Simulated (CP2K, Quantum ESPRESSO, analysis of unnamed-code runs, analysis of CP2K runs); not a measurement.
# AgCl (Fm-3m):Ag_i (8-fold void), a ladder of methods on one cell (CP2K), part 2 of 3

Question: at which Fermi levels does Ag_i (8-fold void) in AgCl (Fm-3m) change its charge, and how much of the answer depends on the basis and the functional? The model is a cell of 64 host atoms with 1 Ag put in.

CP2K 2026.2; CP2K Gaussian and plane waves DFT, PBEsol, SR-DZVP basis, GTH potentials; charged supercells in a uniform background, point-charge correction with alignment at far sites; energies and band edges count from a defect-free reference that was run again at each level.

So far. Step 2 (Band edges): The gap at this level is 0.65 eV.

## 3. Relaxing each charge state (continued)

Level of this step: CP2K Gaussian and plane waves DFT, PBEsol, SR-DZVP basis, GTH potentials; relaxation of all atoms of a defect supercell (CP2K).

Energies on the run's own zero. States near gap, by row:

```
spin  k  band  energy (eV)  filled by count
  up  0   290        3.805                1
  up  0   291        3.809                1
  up  0   292        3.811                1
  up  0   293        3.812                1
  up  0   294        4.311                1
  up  0   295        5.988                0
  up  0   296        5.995                0
  up  0   297        5.997                0
  up  0   298        6.359                0
down  0   289        3.806                1
down  0   290        3.809                1
down  0   291        3.813                1
down  0   292        3.814                1
down  0   293        3.816                1
down  0   294        4.344                0
down  0   295        6.014                0
down  0   296        6.021                0
down  0   297        6.023                0
```

Spin density in the ac plane at fractional y = 0.624, through the centre, with atoms of Ag within 0.45 Å of it.

Ten even steps from '_' (-1.79 × 1e-3 e/Å³) to '@' (2.39 × 1e-3 e/Å³), each cell a mean:
```
++++++**++++++++++++++********++****######****++++********++++
++**********++++++++****************************************++
****************++********************************************
++++++******++++++++************++++******++++++**********++++
++++++++****++++++++++****++++++++++++++++++++++++++****++++++
++++++++****++++++++++++++++++++++++++++++++++++++++++**++++++
++++++******++++++++****++++++++++++++++++++++++++++****++++++
++++**********************++++++++++++++++++++++++++********++
****************************++++++++++++++++++++++************
++**************++++********++++++++++++++++++++++********++++
++++********++++++++++++**++++++++++++++++++++++++++****++++++
++++++****++++++++++++++++++++++++++++++++++++++++++++++++++++
++++++++++++++++++++++++++++++++++++++++++++++++++++**++++++++
++++++++++++++++++++++********++++++++++++++++++********++++++
++++********++++++++**************************************++++
++**************++******************************************++
++++++********++++++******************##******************++++
++++++++++++++++++++++********++**####%%%%##************++++++
++++++++++++++++++++++**********##%%@@@@@@@@##**********++++++
++++++++++++++++++++++********##@@%%++--==%%@@%%##******++++++
++++++++++++++++++++++******##%%@@##__::__++@@@@##******++++++
++++++++++++++++++++++******##%%@@##..____##@@%%##******++++++
++++++++++++++++++++++********##%%@@%%##%%@@%%##********++++++
++++++++++++++++++++++************##%%@@@@%%****++******++++++
```
Columns run along a (11.1 Å), rows up along c (11.1 Å). Atoms in or near the plane, at fractional coordinates: Ag at (0.62, 0.13).

Electrostatic potential energy in the ac plane at fractional y = 0.624, through the centre, with atoms of Ag within 0.45 Å of it. With pseudopotentials it is smooth inside the atoms' cores, unlike the true potential.

Ten even steps from '_' (0.0 eV) to '@' (9.0 eV), each cell a mean:
```
**##%%@@@@%%##**##%%@@@@@@%%%%##%%%%%%%%%%%%%%%%%%%%@@@@@@%%##
%%%%@@@@@@@@%%%%%%%%@@@@@@@@%%%%%%@@@@@@@@@@@@%%%%@@@@@@@@@@%%
@@@@@@@@@@@@@@@@@@@@@@@@@@@@@@@@@@@@@@@@@@@@@@@@@@@@@@@@@@@@@@
@@@@@@@@@@@@@@@@@@@@@@@@@@@@@@@@@@@@@@@@@@@@@@@@@@@@@@@@@@@@@@
##%%%%@@@@@@%%####%%@@@@@@@@%%##%%%%@@@@@@%%%%##%%%%@@@@@@%%##
**##%%@@@@%%##****##%%@@@@%%##****%%@@@@@@%%******%%@@@@%%##**
**##%%@@@@%%##****##%%@@@@%%##**##%%@@@@@@%%##**##%%@@@@@@%%##
%%%%@@@@@@@@%%%%%%%%@@@@@@@@%%%%%%@@@@@@@@@@%%%%%%@@@@@@@@@@%%
@@@@@@@@@@@@@@@@@@@@@@@@@@@@@@@@@@@@@@@@@@@@@@@@@@@@@@@@@@@@@@
%%@@@@@@@@@@@@@@@@@@@@@@@@@@@@%%@@@@@@@@@@@@@@%%@@@@@@@@@@@@@@
##%%%%@@@@@@%%####%%@@@@@@@@%%####%%@@@@@@%%%%####%%@@@@@@%%##
****%%@@@@%%##****##%%@@@@%%##****##%%@@@@%%##****%%@@@@%%##**
**##%%@@@@%%##****##%%@@@@%%##**##%%@@@@@@%%######%%@@@@@@%%##
%%%%@@@@@@@@%%%%%%%%@@@@@@@@%%%%%%@@@@@@@@@@%%%%%%@@@@@@@@@@%%
@@@@@@@@@@@@@@@@@@@@@@@@@@@@@@@@@@@@@@@@@@@@@@@@@@@@@@@@@@@@@@
@@@@@@@@@@@@@@@@@@@@@@@@@@@@@@@@@@@@@@@@@@@@@@@@@@@@@@@@@@@@@@
##%%%%@@@@@@%%####%%@@@@@@@@%%%%%%@@@@@@@@@@%%%%%%%%@@@@@@%%##
**##%%@@@@%%##****##%%@@@@%%%%####################%%@@@@%%##**
**##%%@@@@%%##****##%%@@@@@@%%##**==::....--**##%%%%@@@@@@%%##
%%%%@@@@@@@@%%%%%%%%@@@@@@@@%%##==__________--##%%@@@@@@@@@@%%
@@@@@@@@@@@@@@@@@@@@@@@@@@@@@@##::__________..**%%@@@@@@@@@@@@
@@@@@@@@@@@@@@@@@@@@@@@@@@@@@@##::__________..**%%@@@@@@@@@@@@
##%%@@@@@@@@%%####%%@@@@@@@@%%##++..______..==##%%@@@@@@@@%%%%
**##%%@@@@%%##****##%%@@@@%%%%####**++====**####%%%%@@@@@@%%**
```
Columns run along a (11.1 Å; values clipped at the 3rd and 97th percentile), rows up along c (11.1 Å). Atoms in or near the plane, at fractional coordinates: Ag at (0.62, 0.13).

The states that were run, at the zone centre alone, on 1 thread of Arm Neoverse V2, shared host:

```
charge  moment (μB)    outcome  structures computed  largest displacement of a host atom from its site (Å)  lowest empty less highest filled level (eV)
    +1            0  converged                    7                                                   0.45                                         0.53
    −1            0  converged                    7                                                   0.42                                         1.68
     0            1  converged                    7                                                   0.44                                         0.03
```

Against the host's sites the lattice moves most at charge +1 (0.45 Å); the smallest move among the states is 0.42 Å.

## 4. Corrections and levels

A charged cell interacts with its images and the background. The point-charge term, screened by the static dielectric constant, takes that out, and the potential far from the defect is aligned with the host's. Chemical potentials: Ag (fcc) and Cl (Cl2 molecule), run alike.

By state, in eV; the first energy still holds the atoms taken out or put in:

```
charge  moment (μB)  energy over the host, electrons at the valence top  point-charge term  potential shift at far sites  its spread  correction
    −1            0                                           -1004.340              0.146                         0.229       0.031      -0.083
     0            1                                           -1005.019              0.000                             -           -       0.000
    +1            0                                           -1005.707              0.146                         0.119       0.019       0.266
```

Potentials at atomic sites for charge −1, some of the atoms; distances and the model charge refer to the site on which the defect was built:

```
atom  distance from that site (Å)  potential less the host's (eV)  point-charge model (eV)
Cl53                        2.559                          -0.104                    0.165
Ag49                        2.811                          -0.180                    0.127
Ag60                        4.610                           0.110                   -0.006
Cl21                        4.627                           0.020                   -0.005
Ag17                        4.647                           0.114                   -0.007
Cl64                        4.684                           0.004                   -0.007
Ag28                        6.039                           0.181                   -0.050
Ag44                        6.062                           0.186                   -0.050
Cl48                        6.081                           0.152                   -0.050
 Ag1                        6.101                           0.186                   -0.051
 Ag9                        7.207                           0.218                   -0.071
```

Over the charge states the far sites scatter by a standard deviation of up to 0.03 eV about the model once its mean shift is taken off, which is the uncertainty of the alignment.

Limit set by the element alone; other compounds of these elements are not counted. Chemical potentials from the elements' reference states: Ag 0.00 eV, Cl -0.94 eV. Formation energy by charge state (Ag-rich; gap 0.65 eV):

```
charge  at valence top (eV)  at conduction bottom (eV)  correction included (eV)
    +1                 0.33                       0.98                      0.27
     0                 0.75                       0.75                      0.00
    −1                 1.35                       0.70                     -0.08
```

Fermi level (eV), lowest formation energy (eV) and a bar from the least value:
```
     0.00       0.33 
     0.06       0.39 ####
     0.12       0.45 ########
     0.18       0.51 #############
     0.24       0.57 #################
     0.29       0.63 #####################
     0.35       0.69 #########################
     0.41       0.75 #############################
     0.47       0.75 ##############################
     0.53       0.75 ##############################
     0.59       0.75 ##############################
     0.65       0.70 ##########################
```

Limit set by the element alone; other compounds of these elements are not counted. Chemical potentials from the elements' reference states: Cl 0.00 eV, Ag -0.94 eV. Formation energy by charge state (Cl-rich; gap 0.65 eV):

```
charge  at valence top (eV)  at conduction bottom (eV)  correction included (eV)
    +1                 1.27                       1.92                      0.27
     0                 1.70                       1.70                      0.00
    −1                 2.29                       1.64                     -0.08
```

```json
{"Fermi level (eV)": "0.00", "lowest formation energy (eV)": "1.27"}
{"Fermi level (eV)": "0.06", "lowest formation energy (eV)": "1.33"}
{"Fermi level (eV)": "0.12", "lowest formation energy (eV)": "1.39"}
{"Fermi level (eV)": "0.18", "lowest formation energy (eV)": "1.45"}
{"Fermi level (eV)": "0.24", "lowest formation energy (eV)": "1.51"}
{"Fermi level (eV)": "0.29", "lowest formation energy (eV)": "1.57"}
{"Fermi level (eV)": "0.35", "lowest formation energy (eV)": "1.63"}
{"Fermi level (eV)": "0.41", "lowest formation energy (eV)": "1.69"}
{"Fermi level (eV)": "0.47", "lowest formation energy (eV)": "1.70"}
{"Fermi level (eV)": "0.53", "lowest formation energy (eV)": "1.70"}
{"Fermi level (eV)": "0.59", "lowest formation energy (eV)": "1.70"}
{"Fermi level (eV)": "0.65", "lowest formation energy (eV)": "1.64"}
```

So at this level: (+1/0) at 0.42 eV (0.69 without the correction) and (0/−1) at 0.60 eV (0.68 without the correction), in a gap of 0.65 eV. Before or after the correction (+1/0) and (0/−1) lie near a band edge or past it: the carrier may then sit in a band, where the correction doesn't apply, so these need not be levels of a bound state. At charge 0, 19 % of the majority spin lies within 4 Å of the centre, against 15 % for an even spread, which points to a carrier spread as in a band; the levels next to it are then no levels of a bound state. At the zone centre alone a defect band is sampled at one point, which in cells of this size can move these levels by tenths of an eV or more.

(Part 2 of 3 ends here.)

[Logs are printed without paths, hosts, clocks, repeated set-up lines and the standing remarks that a program may print on its own settings, such as how far it seeks lower states.]

[Hosts, paths, dates, database ids (printed as entryN), source tags and the programs' standing remarks are cut or masked in the printed files.]

[For some hosts the program warned that the k-mesh of the response run may be too coarse for force constants and the static dielectric constant; such warnings are not shown here.]

[Charge tables in the logs are Mulliken or Hirshfeld populations, whose sizes and signs can differ; where basis functions stand at a vacancy, SIESTA counts their charge against the missing atom's valence.]

[In relaxation paths of CP2K, step 0 can be the structure after the first move, since the trajectory file begins there, and the last row can be the final structure solved once more.]

[This study's Quantum ESPRESSO runs used version 7.5.]
